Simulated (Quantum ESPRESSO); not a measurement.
# Cr2CdSe4: which magnetic order is lowest, part 2 of 3

Wanted: the moments of Cr2CdSe4 and the energy of each order that was tried.

Quantum ESPRESSO 7.5; PBE with U = 3.5 eV on Cr d (ortho-atomic projectors); plane waves with GBRV 1.5 PBE potentials, no spin-orbit coupling.

So far, absolute magnetization (μB): step 2 (start 1: ferro ++++) 16.1.

## 3. Start 2: antiferro ++−−

Input file pw.in:

```
&CONTROL
  calculation = 'scf'
  prefix = 'pwscf'
  outdir = './tmp'
  pseudo_dir = './pseudo'
  disk_io = 'nowf'
/
&SYSTEM
  ibrav = 0
  celldm(1) = 8
  nat = 14
  ntyp = 4
  ecutwfc = 40
  ecutrho = 280
  nbnd = 82
  occupations = 'smearing'
  smearing = 'fd'
  degauss = 0.00734986
  nspin = 2
  starting_magnetization(1) = 0.2143
  starting_magnetization(2) = -0.2143
  starting_magnetization(3) = 0
  starting_magnetization(4) = 0
/
&ELECTRONS
  conv_thr = 2.8d-08
  electron_maxstep = 150
  mixing_beta = 0.3
/
ATOMIC_SPECIES
Cr1    51.9961 cr_pbe_v1.5.uspp.F.UPF
Cr2    51.9961 cr_pbe_v1.5.uspp.F.UPF
Cd    112.4140 cd_pbe_v1.uspp.F.UPF
Se     78.9710 se_pbe_v1.uspp.F.UPF
CELL_PARAMETERS alat
   0.0000000000000    1.2684786611550    1.2684786611550
   1.2684786611550    0.0000000000000    1.2684786611550
   1.2684786611550    1.2684786611550    0.0000000000000
ATOMIC_POSITIONS crystal
Cr1     0.6250000000    0.6250000000    0.6250000000
Cr1     0.1250000000    0.6250000000    0.6250000000
Cr2     0.6250000000    0.6250000000    0.1250000000
Cr2     0.6250000000    0.1250000000    0.6250000000
Cd      0.0000000000    0.0000000000    0.0000000000
Cd      0.2500000000    0.2500000000    0.2500000000
Se      0.3894000000    0.3894000000    0.3894000000
Se      0.4182000000    0.8606000000    0.8606000000
Se      0.3894000000    0.3894000000    0.8318000000
Se      0.8606000000    0.4182000000    0.8606000000
Se      0.8318000000    0.3894000000    0.3894000000
Se      0.8606000000    0.8606000000    0.8606000000
Se      0.3894000000    0.8318000000    0.3894000000
Se      0.8606000000    0.8606000000    0.4182000000
K_POINTS automatic
6 6 6 0 0 0
HUBBARD {ortho-atomic}
U Cr1-3d 3.5000
U Cr2-3d 3.5000
```

Command:

```console
$ OMP_NUM_THREADS=1 mpirun -n 4 pw.x -nk 4 -in pw.in > pw.out
```

Log:

```text
[banner, memory and clock lines left out]
Program PWSCF v.7.5 starts

     Message from routine setup:
     using ibrav=0 with symmetry is DISCOURAGED, use correct ibrav instead

     bravais-lattice index     =            0
     lattice parameter (alat)  =       8.0000  a.u.
     unit-cell volume          =    2090.0152 (a.u.)^3
     number of atoms/cell      =           14
     number of atomic types    =            4
     number of electrons       =       128.00
     number of Kohn-Sham states=           82
     kinetic-energy cutoff     =      40.0000  Ry
     charge density cutoff     =     280.0000  Ry
     scf convergence threshold =      2.8E-08
     mixing beta               =       0.3000
     number of iterations used =            8  plain     mixing
     Exchange-correlation= SLA  PW   PBE  PBE
                           (   1   4   3   4   0   0   0)
     Hubbard projectors: ortho-atomic
     Hubbard parameters of DFT+U (Dudarev formulation) in eV:
     U(Cr1-3d) =  3.5000
     U(Cr2-3d) =  3.5000

     Internal variables: lda_plus_u =T, lda_plus_u_kind = 0

     Internal variables: orbital_resolved =F, hub_pot_fix =F, apply_U = F

     celldm(1)=   8.000000  celldm(2)=   0.000000  celldm(3)=   0.000000
     celldm(4)=   0.000000  celldm(5)=   0.000000  celldm(6)=   0.000000

     crystal axes: (cart. coord. in units of alat)
               a(1) = (   0.000000   1.268479   1.268479 )
               a(2) = (   1.268479   0.000000   1.268479 )
               a(3) = (   1.268479   1.268479   0.000000 )

     reciprocal axes: (cart. coord. in units 2 pi/alat)
               b(1) = ( -0.394173  0.394173  0.394173 )
               b(2) = (  0.394173 -0.394173  0.394173 )
               b(3) = (  0.394173  0.394173 -0.394173 )

     PseudoPot. # 1 for Cr read from file:
     cr_pbe_v1.5.uspp.F.UPF
     Pseudo is Ultrasoft + core correction, Zval = 14.0

     PseudoPot. # 2 for Cr read from file:
     cr_pbe_v1.5.uspp.F.UPF
     Pseudo is Ultrasoft + core correction, Zval = 14.0

     PseudoPot. # 3 for Cd read from file:
     cd_pbe_v1.uspp.F.UPF
     Pseudo is Ultrasoft + core correction, Zval = 12.0

     PseudoPot. # 4 for Se read from file:
     se_pbe_v1.uspp.F.UPF
     Pseudo is Ultrasoft + core correction, Zval =  6.0

     atomic species   valence    mass     pseudopotential
     Cr1              14.00    51.99610     Cr( 1.00)
     Cr2              14.00    51.99610     Cr( 1.00)
     Cd               12.00   112.41400     Cd( 1.00)
     Se                6.00    78.97100     Se( 1.00)

     Starting magnetic structure
     atomic species   magnetization
     Cr1             0.214
     Cr2            -0.214
     Cd              0.000
     Se              0.000

      8 Sym. Ops., with inversion, found ( 4 have fractional translation)

   Cartesian axes

     site n.     atom                  positions (alat units)
         1        Cr1    tau(   1) = (   1.5855983   1.5855983   1.5855983  )
         2        Cr1    tau(   2) = (   1.5855983   0.9513590   0.9513590  )
         3        Cr2    tau(   3) = (   0.9513590   0.9513590   1.5855983  )
         4        Cr2    tau(   4) = (   0.9513590   1.5855983   0.9513590  )
         5        Cd     tau(   5) = (   0.0000000   0.0000000   0.0000000  )
         6        Cd     tau(   6) = (   0.6342393   0.6342393   0.6342393  )
         7        Se     tau(   7) = (   0.9878912   0.9878912   0.9878912  )
         8        Se     tau(   8) = (   2.1833055   1.6221305   1.6221305  )
         9        Se     tau(   9) = (   1.5490661   1.5490661   0.9878912  )
        10        Se     tau(  10) = (   1.6221305   2.1833055   1.6221305  )
        11        Se     tau(  11) = (   0.9878912   1.5490661   1.5490661  )
        12        Se     tau(  12) = (   2.1833055   2.1833055   2.1833055  )
        13        Se     tau(  13) = (   1.5490661   0.9878912   1.5490661  )
        14        Se     tau(  14) = (   1.6221305   1.6221305   2.1833055  )

     number of k points=    46  Fermi-Dirac smearing, width (Ry)=  0.0073
                       cart. coord. in units 2pi/alat
        k(    1) = (   0.0000000   0.0000000   0.0000000), wk =   0.0046296
        k(    2) = (   0.0656955   0.0656955  -0.0656955), wk =   0.0185185
        k(    3) = (   0.1313910   0.1313910  -0.1313910), wk =   0.0185185
        k(    4) = (  -0.1970865  -0.1970865   0.1970865), wk =   0.0092593
        k(    5) = (   0.1313910  -0.0000000   0.0000000), wk =   0.0092593
        [... 41 further k-points ...]

     Dense  grid:   165375 G-vectors     FFT dimensions: (  80,  80,  80)

     Smooth grid:    71441 G-vectors     FFT dimensions: (  60,  60,  60)

     Check: negative core charge=   -0.000002
     Generating pointlists ...
     new r_m :   0.2475 (alat units)  1.9798 (a.u.) for type    1
     new r_m :   0.2475 (alat units)  1.9798 (a.u.) for type    2
     new r_m :   0.2527 (alat units)  2.0214 (a.u.) for type    3
     new r_m :   0.2475 (alat units)  1.9798 (a.u.) for type    4

     Initial potential from superposition of free atoms

     starting charge     122.9993, renormalised to     128.0000

     negative rho (up, down):  2.563E-02 2.563E-02

     STARTING HUBBARD OCCUPATIONS:

     =================== HUBBARD OCCUPATIONS ===================
     ------------------------ ATOM    1 ------------------------
     Tr[ns(  1)] (up, down, total) =   3.40000  0.00000  3.40000
     Atomic magnetic moment for atom   1 =   3.40000
     [... lines left out ...]
     ------------------------ ATOM    2 ------------------------
     Tr[ns(  2)] (up, down, total) =   3.40000  0.00000  3.40000
     Atomic magnetic moment for atom   2 =   3.40000
     [... lines left out ...]
     ------------------------ ATOM    3 ------------------------
     Tr[ns(  3)] (up, down, total) =   0.00000  3.40000  3.40000
     Atomic magnetic moment for atom   3 =  -3.40000
     [... lines left out ...]
     ------------------------ ATOM    4 ------------------------
     Tr[ns(  4)] (up, down, total) =   0.00000  3.40000  3.40000
     Atomic magnetic moment for atom   4 =  -3.40000
     [... lines left out ...]
     Number of occupied Hubbard levels =   13.6000

     Atomic wfc used for Hubbard projectors are orthogonalized

     Starting wfcs are   90 randomized atomic wfcs

     Self-consistent Calculation

     iteration #  1     ecut=    40.00 Ry     beta= 0.30
     Davidson diagonalization with overlap
     ethr =  1.00E-02,  avg # of iterations =  4.4

     =================== HUBBARD OCCUPATIONS ===================
     ------------------------ ATOM    1 ------------------------
     Tr[ns(  1)] (up, down, total) =   3.60660  0.34708  3.95368
     Atomic magnetic moment for atom   1 =   3.25952
     [... lines left out ...]
     ------------------------ ATOM    2 ------------------------
     Tr[ns(  2)] (up, down, total) =   3.60660  0.34708  3.95368
     Atomic magnetic moment for atom   2 =   3.25952
     [... lines left out ...]
     ------------------------ ATOM    3 ------------------------
     Tr[ns(  3)] (up, down, total) =   0.34710  3.60652  3.95362
     Atomic magnetic moment for atom   3 =  -3.25942
     [... lines left out ...]
     ------------------------ ATOM    4 ------------------------
     Tr[ns(  4)] (up, down, total) =   0.34710  3.60652  3.95362
     Atomic magnetic moment for atom   4 =  -3.25942
     [... lines left out ...]
     Number of occupied Hubbard levels =   15.8146

     negative rho (up, down):  2.499E-02 2.499E-02

     total energy              =   -1279.77730317 Ry
     estimated scf accuracy    <       2.55620713 Ry

     total magnetization       =     0.00 Bohr mag/cell
     absolute magnetization    =    13.92 Bohr mag/cell

     iteration #  2     ecut=    40.00 Ry     beta= 0.30
     Davidson diagonalization with overlap
     ethr =  2.00E-03,  avg # of iterations =  2.0

     negative rho (up, down):  2.481E-02 2.481E-02

     total energy              =   -1280.15847578 Ry
     estimated scf accuracy    <       0.32638723 Ry

     total magnetization       =     0.00 Bohr mag/cell
     absolute magnetization    =    14.87 Bohr mag/cell

     [... further iterations left out ...]

     iteration # 14     ecut=    40.00 Ry     beta= 0.30
     Davidson diagonalization with overlap
     ethr =  7.59E-11,  avg # of iterations =  4.2

     negative rho (up, down):  3.151E-02 3.151E-02

     total energy              =   -1280.26248017 Ry
     estimated scf accuracy    <       0.00000003 Ry

     total magnetization       =     0.00 Bohr mag/cell
     absolute magnetization    =    15.15 Bohr mag/cell

     iteration # 15     ecut=    40.00 Ry     beta= 0.30
     Davidson diagonalization with overlap
     ethr =  2.30E-11,  avg # of iterations =  3.8

     negative rho (up, down):  3.151E-02 3.151E-02

     Magnetic moment per site  (integrated on atomic sphere of radius R)
     atom   1 (R=0.247)  charge= 12.1126  magn=  3.0926
     atom   2 (R=0.247)  charge= 12.1126  magn=  3.0926
     atom   3 (R=0.247)  charge= 12.1126  magn= -3.0926
     atom   4 (R=0.247)  charge= 12.1126  magn= -3.0926
     atom   5 (R=0.253)  charge=  9.8250  magn= -0.0000
     atom   6 (R=0.253)  charge=  9.8250  magn= -0.0000
     atom   7 (R=0.247)  charge=  3.9036  magn=  0.0531
     atom   8 (R=0.247)  charge=  3.9036  magn=  0.0531
     atom   9 (R=0.247)  charge=  3.9036  magn= -0.0531
     atom  10 (R=0.247)  charge=  3.9036  magn= -0.0531
     atom  11 (R=0.247)  charge=  3.9036  magn=  0.0531
     atom  12 (R=0.247)  charge=  3.9036  magn=  0.0531
     atom  13 (R=0.247)  charge=  3.9036  magn= -0.0531
     atom  14 (R=0.247)  charge=  3.9036  magn= -0.0531

     End of self-consistent calculation

     =================== HUBBARD OCCUPATIONS ===================
     ------------------------ ATOM    1 ------------------------
     Tr[ns(  1)] (up, down, total) =   3.92167  0.48370  4.40537
     Atomic magnetic moment for atom   1 =   3.43797
     [... lines left out ...]
     ------------------------ ATOM    2 ------------------------
     Tr[ns(  2)] (up, down, total) =   3.92167  0.48370  4.40537
     Atomic magnetic moment for atom   2 =   3.43797
     [... lines left out ...]
     ------------------------ ATOM    3 ------------------------
     Tr[ns(  3)] (up, down, total) =   0.48370  3.92167  4.40537
     Atomic magnetic moment for atom   3 =  -3.43796
     [... lines left out ...]
     ------------------------ ATOM    4 ------------------------
     Tr[ns(  4)] (up, down, total) =   0.48370  3.92167  4.40537
     Atomic magnetic moment for atom   4 =  -3.43796
     [... lines left out ...]
     Number of occupied Hubbard levels =   17.6215

     [... lines left out ...]
     the Fermi energy is     7.9772 ev

!    total energy              =   -1280.26248028 Ry
     estimated scf accuracy    <       0.00000002 Ry
     smearing contrib. (-TS)   =      -0.00075135 Ry
     internal energy E=F+TS    =   -1280.26172893 Ry

     The total energy is F=E-TS. E is the sum of the following terms:
     one-electron contribution =    -584.69462574 Ry
     hartree contribution      =     351.40445340 Ry
     xc contribution           =    -407.21504541 Ry
     ewald contribution        =    -640.25124521 Ry
     Hubbard energy            =       0.49473403 Ry

     total magnetization       =     0.00 Bohr mag/cell
     absolute magnetization    =    15.15 Bohr mag/cell

     convergence has been achieved in  15 iterations
```

Elapsed: 8.5 min, on 4 MPI ranks of Intel Xeon 6975P-C (Granite Rapids), shared host; peak memory 2.6 GiB.

Spin moment in the atom's sphere by atom:

```csv
atom,spin moment in the atom's sphere (μB)
Cr1,3.09
Cr2,3.09
Cr3,-3.09
Cr4,-3.09
Cd5,0.00
Cd6,0.00
Se7,0.05
Se8,0.05
Se9,-0.05
Se10,-0.05
Se11,0.05
Se12,0.05
Se13,-0.05
Se14,-0.05
```

Numbers from this step:

- smearing term TS: 0.01022 eV
- magnetization: 0 μB
- absolute magnetization: 15.15 μB
- final state: antiferromagnetic

## 4. Start 3: ferri +++−

pw.in: that of step 3 with these lines changed.

```diff
@@ -14,3 +14,3 @@
   ecutrho = 280
-  nbnd = 82
+  nbnd = 85
   occupations = 'smearing'
@@ -41,3 +41,3 @@
 Cr1     0.1250000000    0.6250000000    0.6250000000
-Cr2     0.6250000000    0.6250000000    0.1250000000
+Cr1     0.6250000000    0.6250000000    0.1250000000
 Cr2     0.6250000000    0.1250000000    0.6250000000
```

Log:

```text
     [... lines left out ...]
Program PWSCF v.7.5 starts
     [... lines left out ...]
     number of atoms/cell      =           14
     [... lines left out ...]
     number of electrons       =       128.00
     number of Kohn-Sham states=           85
     kinetic-energy cutoff     =      40.0000  Ry
     charge density cutoff     =     280.0000  Ry
     scf convergence threshold =      2.8E-08
     [... lines left out ...]
     12 Sym. Ops., with inversion, found ( 6 have fractional translation)
     [... lines left out ...]
     number of k points=    32  Fermi-Dirac smearing, width (Ry)=  0.0073
     [... lines left out ...]
     iteration # 15     ecut=    40.00 Ry     beta= 0.30
     [... lines left out ...]
     Magnetic moment per site  (integrated on atomic sphere of radius R)
     atom   1 (R=0.247)  charge= 12.1147  magn=  3.1216
     atom   2 (R=0.247)  charge= 12.1147  magn=  3.1216
     atom   3 (R=0.247)  charge= 12.1147  magn=  3.1216
     atom   4 (R=0.247)  charge= 12.1100  magn= -3.0628
     atom   5 (R=0.253)  charge=  9.8248  magn= -0.0041
     atom   6 (R=0.253)  charge=  9.8248  magn= -0.0041
     atom   7 (R=0.247)  charge=  3.9035  magn= -0.0607
     atom   8 (R=0.247)  charge=  3.9035  magn= -0.0607
     atom   9 (R=0.247)  charge=  3.9035  magn= -0.0607
     atom  10 (R=0.247)  charge=  3.9023  magn= -0.1660
     atom  11 (R=0.247)  charge=  3.9035  magn= -0.0607
     atom  12 (R=0.247)  charge=  3.9035  magn= -0.0607
     atom  13 (R=0.247)  charge=  3.9023  magn= -0.1660
     atom  14 (R=0.247)  charge=  3.9035  magn= -0.0607
     [... lines left out ...]
     Tr[ns(  1)] (up, down, total) =   3.93589  0.47289  4.40878
     [... lines left out ...]
     Tr[ns(  2)] (up, down, total) =   3.93589  0.47289  4.40878
     [... lines left out ...]
     Tr[ns(  3)] (up, down, total) =   3.93589  0.47289  4.40878
     [... lines left out ...]
     Tr[ns(  4)] (up, down, total) =   0.49463  3.90643  4.40107
     [... lines left out ...]
     the Fermi energy is     7.9705 ev
!    total energy              =   -1280.26747773 Ry
     estimated scf accuracy    <       0.00000001 Ry
     smearing contrib. (-TS)   =      -0.00087605 Ry
     [... lines left out ...]
     total magnetization       =     6.00 Bohr mag/cell
     absolute magnetization    =    15.39 Bohr mag/cell
     convergence has been achieved in  15 iterations
```

Wall time 6.4 min (4 MPI ranks); peak memory 2.3 GiB.

Spin moment in the atom's sphere by atom:

```csv
atom,spin moment in the atom's sphere (μB)
Cr1,3.12
Cr2,3.12
Cr3,3.12
Cr4,-3.06
Cd5,0.00
Cd6,0.00
Se7,-0.06
Se8,-0.06
Se9,-0.06
Se10,-0.17
Se11,-0.06
Se12,-0.06
Se13,-0.17
Se14,-0.06
```

This step gave:

* smearing term TS: 0.01192 eV
* magnetization: 6.003 μB
* absolute magnetization: 15.39 μB
* final state: ferrimagnetic

## 5. Energies of the orders

An order is kept where moments of 0.15 μB or more survive with the typed signs; meshes match where a doubled cell samples the same k points as the first cell.

Ferrimagnetic means that a moment over 0.15 μB on a transition or rare-earth metal, induced ones included, opposes the net moment. Orders:

```csv
start,final state,typed order kept,energy over the lowest (meV a seeded atom),largest site moment (μB),net moment (μB a cell of the first run),mesh matched,CPU time (s)
ferro ++++,ferromagnetic,yes,0,3.151,12,yes,720.1
antiferro ++--,antiferromagnetic,yes,68.27,3.093,0,yes,2001
ferri +++-,ferrimagnetic,yes,51.27,3.122,6.003,yes,1504
```

## 6. The lowest state again, with its states saved

pw.in: that of step 4 with these lines changed.

```diff
@@ -5,3 +5,3 @@
   pseudo_dir = './pseudo'
-  disk_io = 'nowf'
+  disk_io = 'low'
 /
@@ -11,6 +11,6 @@
   nat = 14
-  ntyp = 4
+  ntyp = 3
   ecutwfc = 40
   ecutrho = 280
-  nbnd = 85
+  nbnd = 92
   occupations = 'smearing'
@@ -20,5 +20,4 @@
   starting_magnetization(1) = 0.2143
-  starting_magnetization(2) = -0.2143
+  starting_magnetization(2) = 0
   starting_magnetization(3) = 0
-  starting_magnetization(4) = 0
 /
@@ -30,4 +29,3 @@
 ATOMIC_SPECIES
-Cr1    51.9961 cr_pbe_v1.5.uspp.F.UPF
-Cr2    51.9961 cr_pbe_v1.5.uspp.F.UPF
+Cr     51.9961 cr_pbe_v1.5.uspp.F.UPF
 Cd    112.4140 cd_pbe_v1.uspp.F.UPF
@@ -39,6 +37,6 @@
 ATOMIC_POSITIONS crystal
-Cr1     0.6250000000    0.6250000000    0.6250000000
-Cr1     0.1250000000    0.6250000000    0.6250000000
-Cr1     0.6250000000    0.6250000000    0.1250000000
-Cr2     0.6250000000    0.1250000000    0.6250000000
+Cr      0.6250000000    0.6250000000    0.6250000000
+Cr      0.1250000000    0.6250000000    0.6250000000
+Cr      0.6250000000    0.6250000000    0.1250000000
+Cr      0.6250000000    0.1250000000    0.6250000000
 Cd      0.0000000000    0.0000000000    0.0000000000
@@ -56,3 +54,2 @@
 HUBBARD {ortho-atomic}
-U Cr1-3d 3.5000
-U Cr2-3d 3.5000
+U Cr-3d 3.5000
```

Log:

```text
     [... lines left out ...]
Program PWSCF v.7.5 starts
     [... lines left out ...]
     number of atoms/cell      =           14
     [... lines left out ...]
     number of electrons       =       128.00
     number of Kohn-Sham states=           92
     kinetic-energy cutoff     =      40.0000  Ry
     charge density cutoff     =     280.0000  Ry
     scf convergence threshold =      2.8E-08
     [... lines left out ...]
     48 Sym. Ops., with inversion, found (24 have fractional translation)
     [... lines left out ...]
     number of k points=    16  Fermi-Dirac smearing, width (Ry)=  0.0073
     [... lines left out ...]
     iteration # 14     ecut=    40.00 Ry     beta= 0.30
     [... lines left out ...]
     Magnetic moment per site  (integrated on atomic sphere of radius R)
     atom   1 (R=0.247)  charge= 12.1166  magn=  3.1505
     atom   2 (R=0.247)  charge= 12.1166  magn=  3.1505
     atom   3 (R=0.247)  charge= 12.1166  magn=  3.1505
     atom   4 (R=0.247)  charge= 12.1166  magn=  3.1505
     atom   5 (R=0.253)  charge=  9.8241  magn= -0.0085
     atom   6 (R=0.253)  charge=  9.8241  magn= -0.0085
     atom   7 (R=0.247)  charge=  3.9018  magn= -0.1735
     atom   8 (R=0.247)  charge=  3.9018  magn= -0.1735
     atom   9 (R=0.247)  charge=  3.9018  magn= -0.1735
     atom  10 (R=0.247)  charge=  3.9018  magn= -0.1735
     atom  11 (R=0.247)  charge=  3.9018  magn= -0.1735
     atom  12 (R=0.247)  charge=  3.9018  magn= -0.1735
     atom  13 (R=0.247)  charge=  3.9018  magn= -0.1735
     atom  14 (R=0.247)  charge=  3.9018  magn= -0.1735
     [... lines left out ...]
     Tr[ns(  1)] (up, down, total) =   3.94969  0.46186  4.41155
     [... lines left out ...]
     Tr[ns(  2)] (up, down, total) =   3.94969  0.46186  4.41155
     [... lines left out ...]
     Tr[ns(  3)] (up, down, total) =   3.94969  0.46186  4.41155
     [... lines left out ...]
     Tr[ns(  4)] (up, down, total) =   3.94969  0.46186  4.41155
     [... lines left out ...]
     the Fermi energy is     7.9582 ev
!    total energy              =   -1280.28255124 Ry
     estimated scf accuracy    <          7.2E-09 Ry
     smearing contrib. (-TS)   =      -0.00127464 Ry
     [... lines left out ...]
     total magnetization       =    12.00 Bohr mag/cell
     absolute magnetization    =    16.10 Bohr mag/cell
     convergence has been achieved in  14 iterations
```

It took 3.1 min on 4 MPI ranks; peak memory 1.8 GiB; 12 min of CPU time.

This step gave:

- smearing term TS: 0.01734 eV
- magnetization: 12.00 μB
- absolute magnetization: 16.10 μB
- final state: ferromagnetic
- largest moment: 3.151 μB

(Continued in part 3 of 3.)

[Logs and program files are shortened in this print: banners, set-up blocks, solver, clock and traceback lines can be left out without a mark of their own.]

[Logs are printed without paths, hosts, clocks, repeated set-up lines and the standing remarks that a program may print on its own settings, such as how far it seeks lower states.]

[Hosts, paths, dates, database ids (printed as entryN), source tags and the programs' standing remarks are cut or masked in the printed files.]

[Where a cell is said to come from a database of computed structures, the database is the Materials Project.]
